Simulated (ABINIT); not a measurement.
## Quasiparticle gap of Selenium (P3_121, 3 atoms a cell) in ABINIT

Wanted: ground state, empty states, screening and self-energy for Selenium (P3_121, 3 atoms a cell).

Calculated with ABINIT 10.8.3; PBE and many-body steps on it, plane waves.

**The experiments to reproduce.**

- Gap 1.68 eV: quasiparticle gap from dI/dV; STS; 78 K; film (ultrathin trigonal Se film on Te film) (“Selenium / Tellurium Two-Dimensional Structures: from Isovalent Se Dopants in Te to Atomically Thin Se Films”, 2023, arxiv:2307.02723).

- Gap 1.95 ± 0.04 eV: optical gap from Tauc plot, consistent with EQE derivative; UV-vis absorption; film (evaporated film annealed at 200 C for 2 min) (“Ultrathin high band gap solar cells with improved efficiencies from the world’s oldest photovoltaic material”, 2017, pmc:5613033).

This is a report of a sequence of runs, with most program output left out.

**1. The structure**

The structure is trigonal, space group P3_121 (No. 152). Conventional cell: a = 4.366 Å, b = 4.366 Å, c = 4.954 Å, α = 90.00°, β = 90.00°, γ = 120.00°. Nearest to Se lie 2 Se at 2.37 Å.

Coordinates:

```cif
data_structure
_symmetry_space_group_name_H-M 'P3_121'
_symmetry_Int_Tables_number 152
_cell_length_a 4.3662
_cell_length_b 4.3662
_cell_length_c 4.9536
_cell_angle_alpha 90.000
_cell_angle_beta 90.000
_cell_angle_gamma 120.000
_cell_volume 81.78
loop_
_atom_site_label
_atom_site_type_symbol
_atom_site_symmetry_multiplicity
_atom_site_Wyckoff_symbol
_atom_site_fract_x
_atom_site_fract_y
_atom_site_fract_z
_atom_site_occupancy
Se1 Se 3 a 0.22540 0.00000 0.33333 1
```

The cell and positions come from the Crystallography Open Database and are kept as given unless a step says otherwise.

**2. Ground state**

This step: ABINIT 10.8.3; DFT, PBE, plane waves, norm-conserving pseudopotentials.

The ground-state density comes first.

Contents of run.abi:

```
acell 3*1.0 Angstrom
rprim 
  4.366199999998 0.000000000000 0.000000000000
  -2.183099999999 3.781240118002 0.000000000000
  0.000000000000 0.000000000000 4.953600000000
ntypat 1
znucl 34
natom 3
typat 1 1 1
xred 
  0.225400000000 0.000000000000 0.333333333333
  0.000000000000 0.225400000000 0.666666666667
  0.774600000000 0.774600000000 0.000000000000
pp_dirpath "pseudos"
pseudos "Se.upf"
ecut 48
ngkpt 6 6 4
nshiftk 1
shiftk 0 0 0
kptopt 1
chksymbreak 0
nband 41
occopt 1
tolvrs 1e-10
nstep 60
prtwf 0
optforces 0
optstress 0
indata_prefix "in"
outdata_prefix "out"
tmpdata_prefix "tmp"
```

The run is started by

```
$ OMP_NUM_THREADS=1 mpirun -n 4 abinit run.abi > log
```

The job ended after 89 s (4 MPI ranks of Arm Neoverse V1, shared host; peak memory 0.51 GiB).

Numbers from this step:

```yaml
total_energy: -27613.6988 eV
gap: 1.036 eV
k_of_the_valence_top: 0.5, 0, 0.5
k_of_the_conduction_bottom: 0.3333, 0.3333, 0.5
least_direct_gap: 1.265 eV
```

The gap is indirect, with the least direct gap 0.23 eV higher.

**3. Bands along the symmetry lines**

Levels along a band path, at the cheap level, show where the edges lie and whether the meshes to come will hold them.

Contents of run.abi:

```
acell 3*1.0 Angstrom
rprim 
  4.366199999998 0.000000000000 0.000000000000
  -2.183099999999 3.781240118002 0.000000000000
  0.000000000000 0.000000000000 4.953600000000
ntypat 1
znucl 34
natom 3
typat 1 1 1
xred 
  0.225400000000 0.000000000000 0.333333333333
  0.000000000000 0.225400000000 0.666666666667
  0.774600000000 0.774600000000 0.000000000000
pp_dirpath "pseudos"
pseudos "Se.upf"
ecut 48
iscf -2
irdden 1
kptopt 0
nkpt 75
kpt 
  0.00000000 0.00000000 0.00000000
  0.06250000 0.00000000 0.00000000
  0.12500000 0.00000000 0.00000000
  0.18750000 0.00000000 0.00000000
  0.25000000 0.00000000 0.00000000
  0.31250000 0.00000000 0.00000000
  0.37500000 0.00000000 0.00000000
  0.43750000 0.00000000 0.00000000
  0.50000000 0.00000000 0.00000000
  0.47916667 0.04166667 0.00000000
  0.45833333 0.08333333 0.00000000
  0.43750000 0.12500000 0.00000000
  0.41666666 0.16666666 0.00000000
  0.39583333 0.20833333 0.00000000
  0.37500000 0.25000000 0.00000000
  0.35416666 0.29166666 0.00000000
  0.33333333 0.33333333 0.00000000
  0.29166666 0.29166666 0.00000000
  0.25000000 0.25000000 0.00000000
  0.20833333 0.20833333 0.00000000
  0.16666666 0.16666666 0.00000000
  0.12500000 0.12500000 0.00000000
  0.08333333 0.08333333 0.00000000
  0.04166667 0.04166667 0.00000000
  0.00000000 0.00000000 0.00000000
  0.00000000 0.00000000 0.06250000
  0.00000000 0.00000000 0.12500000
  0.00000000 0.00000000 0.18750000
  0.00000000 0.00000000 0.25000000
  0.00000000 0.00000000 0.31250000
  0.00000000 0.00000000 0.37500000
  0.00000000 0.00000000 0.43750000
  0.00000000 0.00000000 0.50000000
  0.06250000 0.00000000 0.50000000
  0.12500000 0.00000000 0.50000000
  0.18750000 0.00000000 0.50000000
  0.25000000 0.00000000 0.50000000
  0.31250000 0.00000000 0.50000000
  0.37500000 0.00000000 0.50000000
  0.43750000 0.00000000 0.50000000
  0.50000000 0.00000000 0.50000000
  0.47916667 0.04166667 0.50000000
  0.45833333 0.08333333 0.50000000
  0.43750000 0.12500000 0.50000000
  0.41666666 0.16666666 0.50000000
  0.39583333 0.20833333 0.50000000
  0.37500000 0.25000000 0.50000000
  0.35416666 0.29166666 0.50000000
  0.33333333 0.33333333 0.50000000
  0.29166666 0.29166666 0.50000000
  0.25000000 0.25000000 0.50000000
  0.20833333 0.20833333 0.50000000
  0.16666666 0.16666666 0.50000000
  0.12500000 0.12500000 0.50000000
  0.08333333 0.08333333 0.50000000
  0.04166667 0.04166667 0.50000000
  0.00000000 0.00000000 0.50000000
  0.50000000 0.00000000 0.50000000
  0.50000000 0.00000000 0.43750000
  0.50000000 0.00000000 0.37500000
  0.50000000 0.00000000 0.31250000
  0.50000000 0.00000000 0.25000000
  0.50000000 0.00000000 0.18750000
  0.50000000 0.00000000 0.12500000
  0.50000000 0.00000000 0.06250000
  0.50000000 -0.00000000 0.00000000
  0.33333333 0.33333333 0.50000000
  0.33333333 0.33333333 0.43750000
  0.33333333 0.33333333 0.37500000
  0.33333333 0.33333333 0.31250000
  0.33333333 0.33333333 0.25000000
  0.33333333 0.33333333 0.18750000
  0.33333333 0.33333333 0.12500000
  0.33333333 0.33333333 0.06250000
  0.33333333 0.33333333 0.00000000
istwfk *1
nband 43
nbdbuf 2
tolwfr 1e-08
nstep 40
prtwf 0
prtvol 0
indata_prefix "in"
outdata_prefix "out"
tmpdata_prefix "tmp"
```

The job ended after 2.2 min (4 MPI ranks; peak memory 0.73 GiB; 8.7 min of CPU time).

This step gave:

- gap: 1.036 eV
- k of the valence top: 0.5, 0, 0.5
- k of the conduction bottom: 0.3333, 0.3333, 0.5
- least direct gap: 1.225 eV

The gap is 1.036 eV, as in the run before at this level.

Electronic bands along the path, in eV, zero at the top of the highest filled band:

| point | band 33 | band 34 | band 35 | band 36 | band 37 | band 38 | band 39 | band 40 |
| --- | --- | --- | --- | --- | --- | --- | --- | --- |
| Γ | -3.77 | -2.05 | -2.05 | -0.42 | 1.88 | 1.88 | 2.16 | 6.16 |
| halfway | -3.61 | -2.05 | -1.66 | -0.81 | 1.88 | 2.00 | 2.79 | 5.96 |
| M | -3.46 | -2.91 | -1.79 | -1.01 | 1.93 | 2.32 | 4.10 | 5.28 |
| halfway | -3.23 | -2.88 | -2.12 | -1.37 | 2.33 | 2.86 | 3.89 | 5.68 |
| K | -2.83 | -2.83 | -2.71 | -1.64 | 3.06 | 3.06 | 3.72 | 5.89 |
| halfway | -3.44 | -2.20 | -1.71 | -1.03 | 2.10 | 2.24 | 2.86 | 5.81 |
| Γ | -3.77 | -2.05 | -2.05 | -0.42 | 1.88 | 1.88 | 2.16 | 6.16 |
| halfway | -3.51 | -1.96 | -1.58 | -0.85 | 1.45 | 1.52 | 1.69 | 6.74 |
| A | -3.40 | -1.56 | -1.56 | -1.13 | 1.21 | 1.21 | 1.28 | 6.28 |
| halfway | -3.89 | -1.73 | -1.29 | -1.00 | 1.62 | 1.97 | 2.55 | 6.47 |
| L | -4.25 | -1.93 | -1.39 | 0.00 | 1.66 | 2.71 | 2.95 | 6.27 |
| halfway | -4.64 | -1.20 | -1.16 | -0.02 | 1.42 | 2.67 | 2.86 | 6.38 |
| H | -4.96 | -0.99 | -0.23 | -0.23 | 1.04 | 2.71 | 2.71 | 6.66 |
| halfway | -4.14 | -1.35 | -1.17 | -1.11 | 1.50 | 2.26 | 2.71 | 6.33 |
| A | -3.40 | -1.56 | -1.56 | -1.13 | 1.21 | 1.21 | 1.28 | 6.28 |
| jump to L | -4.25 | -1.93 | -1.39 | 0.00 | 1.66 | 2.71 | 2.95 | 6.27 |
| halfway | -3.72 | -2.00 | -1.83 | -0.78 | 1.85 | 2.58 | 3.51 | 6.07 |
| M | -3.46 | -2.91 | -1.79 | -1.01 | 1.93 | 2.32 | 4.10 | 5.28 |
| jump to H | -4.96 | -0.99 | -0.23 | -0.23 | 1.04 | 2.71 | 2.71 | 6.66 |
| halfway | -3.85 | -2.42 | -1.41 | -0.59 | 2.24 | 3.14 | 3.16 | 6.77 |
| K | -2.83 | -2.83 | -2.71 | -1.64 | 3.06 | 3.06 | 3.72 | 5.89 |

**4. Empty states on the mesh, 3×3×2 mesh, 105 bands**

The sums over transitions need many empty states on a uniform mesh; this step solves for them.

Contents of run.abi:

```
acell 3*1.0 Angstrom
rprim 
  4.366199999998 0.000000000000 0.000000000000
  -2.183099999999 3.781240118002 0.000000000000
  0.000000000000 0.000000000000 4.953600000000
ntypat 1
znucl 34
natom 3
typat 1 1 1
xred 
  0.225400000000 0.000000000000 0.333333333333
  0.000000000000 0.225400000000 0.666666666667
  0.774600000000 0.774600000000 0.000000000000
pp_dirpath "pseudos"
pseudos "Se.upf"
ecut 48
ngkpt 3 3 2
nshiftk 1
shiftk 0 0 0
kptopt 1
chksymbreak 0
iscf -2
irdden 1
istwfk *1
nband 105
nbdbuf 8
tolwfr 1e-09
nstep 60
prtvol 0
indata_prefix "in"
outdata_prefix "out"
tmpdata_prefix "tmp"
```

The job ended after 46 s (4 MPI ranks; peak memory 0.41 GiB; 3.1 min of CPU time).

This step gave:

```yaml
gap: 1.265 eV
k_of_the_valence_top: 0.3333, 0.3333, 0.5
k_of_the_conduction_bottom: 0.3333, 0.3333, 0.5
least_direct_gap: 1.265 eV
k_points_computed: 6
lowest_point_of_the_top_converged_band_above_the_valence_top: 39.71 eV
```

On this mesh the gap is 1.265 eV. The earlier step found 1.036 eV, so this mesh misses an edge.

**5. Screening, 3×3×2 mesh, 97 bands, screening to 108.8 eV**

The RPA dielectric matrix is built and inverted for each q.

This step: RPA screening on PBE, plane waves, norm-conserving pseudopotentials.

Edit run.abi of step 4 so:

```diff
@@ -21,10 +21,11 @@
 chksymbreak 0
-iscf -2
-irdden 1
 istwfk *1
-nband 105
-nbdbuf 8
-tolwfr 1e-09
-nstep 60
-prtvol 0
+occopt 1
+irdwfk 1
+optdriver 3
+nband 97
+ecuteps 4
+inclvkb 2
+awtr 1
+symchi 1
 indata_prefix "in"
```

The job ended after 48 s (4 MPI ranks; peak memory 1.6 GiB; 3.2 min of CPU time).

Numbers from this step:

```
ε∞ with local fields, on this mesh, along the program's q direction : 15.65
the same without local fields                                       : 17.81
plasma frequency                                                    : 34.84 eV
plane waves in the screening matrix                                 : 225
```

Local fields lower ε∞ by 12 %. On a Γ-centred mesh this coarse the value itself is usually too large, while a short band sum pulls it down.

**6. Self-energy, 3×3×2 mesh, 97 bands, screening to 108.8 eV**

The self-energy is evaluated for the states that the input lists, and the levels follow from it, in one-shot runs by the linearised quasiparticle equation.

This step: G0W0 on PBE, plane waves, norm-conserving pseudopotentials.

Edit run.abi of step 5 so:

```diff
@@ -24,8 +24,17 @@
 irdwfk 1
-optdriver 3
+optdriver 4
 nband 97
+gwcalctyp 0
+ecutsigx 48
+symsigma 1
+nkptgw 2
+kptgw 
+  0.3333333333 0.3333333333 0.5000000000
+  0.0000000000 0.0000000000 0.0000000000
+bdgw 
+  35 39
+  34 38
 ecuteps 4
-inclvkb 2
-awtr 1
-symchi 1
+irdscr 1
+ppmodel 1
 indata_prefix "in"
```

Wall time 8.8 s (4 MPI ranks); peak memory 1.1 GiB.

This step gave:

```
G0W0 gap on the points computed              : 1.916 eV
starting gap on the mesh                     : 1.265 eV
k of the valence top                         : 0.3333, 0.3333, 0.5
k of the conduction bottom                   : 0.3333, 0.3333, 0.5
Z at the valence top                         : 0.783
Z at the conduction bottom                   : 0.787
least direct G0W0 gap on the computed points : 1.916 eV
```

The gap on the mesh goes from 1.27 eV to 1.92 eV, a correction of +0.65 eV. The start differs from the 1.04 eV found before because the two sample other k points.

Limits: finite bands, cutoff and mesh; no spin-orbit coupling; coarse k mesh. v1 is the top filled band, c1 the lowest empty one. Levels before and after the correction, in eV, zero at the valence-band top of each column:

```
           conduction bottom  valence top
Kohn-Sham               1.27         0.00
     G0W0               1.92         0.00
```

```csv
,level,energy (eV)
Kohn-Sham,(0.333 0.333 0.5) v2-v1,0.000
Kohn-Sham,(0.333 0.333 0.5) c1,1.265
Kohn-Sham,(0.333 0.333 0.5) c2-c3,2.938
G0W0,(0.333 0.333 0.5) v2-v1,0.000
G0W0,(0.333 0.333 0.5) c1,1.916
G0W0,(0.333 0.333 0.5) c2-c3,3.718
```

**7. Where the time went**

Times are wall times on 4 MPI ranks of Arm Neoverse V1, shared host, good to a factor of about two.

```
                          step     time  share  memory (GiB)
                  ground state     89 s   27 %          0.51
bands along the symmetry lines  2.2 min   41 %          0.73
      empty states on the mesh     46 s   14 %          0.41
                     screening     48 s   15 %           1.6
                   self-energy    8.8 s    3 %           1.1
```

**8. What came out**

| Item | Value |
| --- | --- |
| PBE gap | 1.04 eV, indirect |
| G0W0 gap on the mesh | 1.92 eV |
| G0W0 gap over the zone (rigid shift) | 1.69 eV |
| GW settings | 3×3×2 mesh, 97 bands, screening to 108.8 eV, Godby-Needs plasmon pole |
| known limits | not at the basis limit; no spin-orbit coupling; coarse k mesh |

**Reading.** G0W0 moves the gap on the mesh from 1.27 eV to 1.92 eV (+0.65 eV), with Z of 0.78 and 0.79 at the edges. The mesh misses the band edges by 0.23 eV in all; a rigid shift gives 1.69 eV for the zone. Local fields lower the RPA ε∞ on this mesh from 17.81 to 15.65; a Γ-centred mesh this coarse tends to raise both, most where the direct gap is narrow, while a short band sum lowers them. Only 2 of the mesh's irreducible points were corrected, so a valley elsewhere could overtake. Against experiment, by G0W0@PBE: the gap of 1.69 eV lies +0.01 eV from the measured 1.68 eV (electronic, 78 K, 2023); the gap of 1.69 eV lies −0.26 eV from the measured 1.95 ± 0.04 eV (optical, 2017). An exciton line or allowed optical edge lies below the quasiparticle gap by the binding energy; a forbidden edge can push the onset above it. The calculation has static nuclei and no excitons; a measured gap holds zero-point and thermal motion, which mostly lowers it. Bands and cutoff are finite, so the gap is not at the basis limit. The miss can reach some tenths of an eV and take either sign; the mesh is an error of its own. In the G0W0 run levels were corrected at 2 k points alone, so a gap called «on the mesh» is the least over those, and an edge elsewhere would be missed. A denser mesh or path gives a starting gap of 1.04 eV: the GW mesh misses a band edge, so its gaps are not the fundamental one. The 3×3×2 mesh is coarse for this cell, which bears on the long-range parts of exchange and screening. The many-body steps are scalar-relativistic: spin-orbit coupling is not in them.

[Paths, hosts, dates, memory and timing lines, banners, echoed tables and standing remarks are left out of the program output.]

[Logs are printed without paths, hosts, clocks, repeated set-up lines and the standing remarks that a program may print on its own settings, such as how far it seeks lower states.]

[Runs of the session that timed out or met a known fault of the program may be left out.]

[Hosts, paths, dates, database ids (printed as entryN), source tags and the programs' standing remarks are cut or masked in the printed files.]

[G0W0 gaps are taken among the corrected bands and points alone; a level outside them can change the order at an edge.]

[Where the unnamed code stands beside ABINIT at settings called matched, ABINIT's density can come from a denser mesh and the files from another edition; pairs whose starting gaps differed by over 0.03 eV were left out, so agreement reads better than it is.]
